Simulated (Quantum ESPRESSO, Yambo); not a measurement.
# NaYS2 (R-3m): G0W0 on several meshes in Yambo, part 2 of 2

Aim: the GW shift of NaYS2 (R-3m) against the k mesh.

Quantum ESPRESSO 7.5 and Yambo 5.3.0; LDA and many-body steps on it, plane waves. Known limits of the many-body steps: not at the basis limit; no spin-orbit coupling; coarse k mesh.

So far. Step 4 (4×4×4): The gap on the mesh goes from 2.10 eV to 3.82 eV, a correction of +1.72 eV. Step 5 (Empty states on the mesh, 2×2×2 mesh, 169 bands): On this mesh the gap is 2.103 eV.

## 6. Conversion and set-up

This step: Yambo 5.3.0; conversion and set-up on LDA, plane waves, norm-conserving pseudopotentials.

On the command line:

```sh
$ (cd o/x.save; p2y > p2y.log; mv SAVE ../..); yambo > setup.log
```

The log of the run:

```text
 Yambo, version 5.3.0

 [02] CORE Variables Setup
 =========================

  [02.01] Unit cells
  ==================

  Cell kind             :  Unknown
  Atoms in the cell     :  Na  Y  S
  number of Na atoms    :  1
  number of Y  atoms    :  1
  number of S  atoms    :  2

  List of atomic masses
  Mass of Na    :  22.99000
  Mass of Y     :  88.90600
  Mass of S     :  32.06000

  List of atomic coordinates    : [cc]
  Na1       :  0.000000  0.000000  0.000000  order 1
  Y1       :   0.0000     -0.94486E-10   18.772      order 2
[...]
[03] Transferred momenta grid and indexing
 ==========================================

 IBZ Q-points                                      :   4
 BZ  Q-points                                      :   8

 K/Q-points units:
 rlu = crystal or reduced units; cc = cartesian coordinates; iku = interal k-units

 Q [1]          [rlu]:  0.000000  0.000000  0.000000
 Q [2]          [rlu]:  0.63513E-16  0.63513E-16 -0.50000
 Q [3]          [rlu]:  0.35212E-16 -0.50000     -0.50000
 Q [4]          [rlu]: -0.500000 -0.500000 -0.500000

  [03.01] X indexes
  =================

   [03.01.01] Sigma indexes
   ========================

 [06] Game Over & Game summary
```

## 7. 2×2×2

This step: G0W0 on LDA, plane waves, norm-conserving pseudopotentials.

Input file gw10.in:

```
HF_and_locXC
gw0
dyson
ppa
em1d
rim_cut
RandQpts= 1000000
RandGvec= 1 RL
EXXRLvcs= 76 Ry
VXCRLvcs= 304 Ry
Chimod= "HARTREE"
% BndsRnXp
 1 | 169 |
%
NGsBlkXp= 10 Ry
% LongDrXp
 1 | 1 | 1 |
%
% GbndRnge
 1 | 169 |
%
DysSolver= "n"
ExtendOut
PPAPntXp= 27.21138 eV
% QPkrange
 1 | 1 | 15 | 18 |
 3 | 3 | 15 | 18 |
%
```

On the command line:

```sh
$ OMP_NUM_THREADS=1 mpirun -n 4 yambo -F gw10.in -J gw10 -C gw10 > gw10.log
```

The log of the run:

```text
 Yambo, version 5.3.0

 [02] CORE Variables Setup
 =========================

  [... cell, symmetries and grids as in the set-up ...]

  [02.05] Energies & Occupations
  ==============================

  [X] === General ===
  [X] Electronic Temperature                        :  0.000000  0.000000 [eV K]
  [X] Bosonic    Temperature                        :  0.000000  0.000000 [eV K]
  [X] Finite Temperature mode                       : no
  [X] El. density                                   :  0.35574E+24 [cm-3]
  [X] Fermi Level                                   :  5.498658 [eV]

  [X] === Gaps and Widths ===
  [X] Conduction Band Min                           :  2.103043 [eV]
  [X] Valence Band Max                              :  0.000000 [eV]
  [X] Filled Bands                                  :  16
  [X] Empty Bands                                   :   17  169
  [X] Direct Gap                                    :  2.926303 [eV]
  [X] Direct Gap localized at k                     :  3
  [X] Indirect Gap                                  :  2.103043 [eV]
  [X] Indirect Gap between kpts                     :  1  3
  [X] Last valence band width                       :  0.823260 [eV]
  [X] 1st conduction band width                     :  1.291332 [eV]

 [03] Transferred momenta grid and indexing
 ==========================================

 IBZ Q-points                                      :   4
 BZ  Q-points                                      :   8

 K/Q-points units:
 rlu = crystal or reduced units; cc = cartesian coordinates; iku = interal k-units

 Q [1]          [rlu]:  0.000000  0.000000  0.000000
 Q [2]          [rlu]:  0.63513E-16  0.63513E-16 -0.50000
 Q [3]          [rlu]:  0.35212E-16 -0.50000     -0.50000
 Q [4]          [rlu]: -0.500000 -0.500000 -0.500000
[...]
[xc] LIBXC used to calculate xc functional
  PP Number of Atomic Species                      :  3
  NLCC RL compoments                               :   54279
  PP Number of Atomic Species                      :  3
  NLCC RL compoments                               :   54279

 [xc] E_xc :  -16.25081 [Ha]
      E_xc :  -32.50162 [Ry]

  Local XC kind (lXC) : Slater exchange(X)+Perdew & Wang(C)
  Non-Local XC kind (nlXC) : Hartree-Fock

  Corrections @ K [1] :  [eV]
 <15|nlXC|15> = -16.42803 -0.19289E-16 <15|lXC|15> = -13.13822 -0.18882E-15
 <16|nlXC|16> = -16.42803  0.51684E-17 <16|lXC|16> = -13.13822 -0.56645E-15
 <17|nlXC|17> = -6.230260 -0.29524E-17 <17|lXC|17> = -12.15254 -0.94408E-16
[...]
Corrections @ K [3] :  [eV]
[...]
<17|nlXC|17> = -5.760977 -0.30695E-17 <17|lXC|17> = -10.72268 -0.18882E-15
 <18|nlXC|18> = -6.234537  0.11138E-17 <18|lXC|18> = -12.33850 -0.70805E-16

 [08] Dyson equation: Newton solver
 ==================================

  [08.01] G0W0 (W PPA)
  ====================

  [  GW  ] Bands range     :    1  169
  [GW/PPA] G damping       :  0.100000 [eV]

  QP @ state[ 1 ] K range:  1  1
  QP @ state[ 1 ] b range:  15  18
  QP @ state[ 2 ] K range:  3  3
  QP @ state[ 2 ] b range:  15  18

   Sc/G bands                                       :    1  169
   Sc/G damping                                     :  0.100000 ev
   Sc bands terminator                              : no
   Sx RL components                                 :   6821

   QP @ state[ 1 ] K range                          :  1  1
   QP @ state[ 1 ] b range                          :  15  18
   QP @ state[ 2 ] K range                          :  3  3
   QP @ state[ 2 ] b range                          :  15  18
   GF energies kind                                 : Slater exchange(X)+Perdew & Wang(C)
   GF WF`s kind                                     : Slater exchange(X)+Perdew & Wang(C)
   Xs energies kind                                 : Slater exchange(X)+Perdew & Wang(C)
   Xs WF`s kind                                     : Slater exchange(X)+Perdew & Wang(C)

 [11] Game Over & Game summary
```

This step gave:

| Item | Value |
| --- | --- |
| G0W0 gap on the points computed | 3.853 eV |
| starting gap on the mesh | 2.103 eV |
| k of the valence top | 0, 0, 0 |
| k of the conduction bottom | 0, -0.5, -0.5 |
| least direct G0W0 gap on the computed points | 4.696 eV |
| Z at the valence top | 0.7796 |
| Z at the conduction bottom | 0.8120 |

Against G0W0 in Yambo (4×4×4 mesh, 169 bands, screening to 136.1 eV, Godby-Needs plasmon pole), the gap moves by +0.029 eV.

## 8. The runs together

```csv
run,mesh,bands,screening cutoff (eV),DFT gap (eV),gap on the mesh (eV),direct (eV)
4×4×4,4×4×4,169,136.1,2.103,3.825,4.703
2×2×2,2×2×2,169,136.1,2.103,3.853,4.696
```

## 9. Outcome

- 4×4×4: 3.825 eV
- 2×2×2: 3.853 eV
- known limits: not at the basis limit; no spin-orbit coupling; coarse k mesh

**Reading.** 2×2×2: +0.029 eV against 4×4×4. Bands and cutoff are finite, so the gap is not at the basis limit. The miss can reach some tenths of an eV and take either sign; the mesh is an error of its own. In the G0W0 runs levels were corrected at 2 k points alone, so a gap called «on the mesh» is the least over those, and an edge elsewhere would be missed. The many-body steps are scalar-relativistic: spin-orbit coupling is not in them.

[Paths, hosts, dates, memory and timing lines, banners, echoed tables and standing remarks are left out of the program output.]

[Logs are printed without paths, hosts, clocks, repeated set-up lines and the standing remarks that a program may print on its own settings, such as how far it seeks lower states.]

[Runs of the session that timed out or met a known fault of the program may be left out.]

[Hosts, paths, dates, database ids (printed as entryN), source tags and the programs' standing remarks are cut or masked in the printed files.]
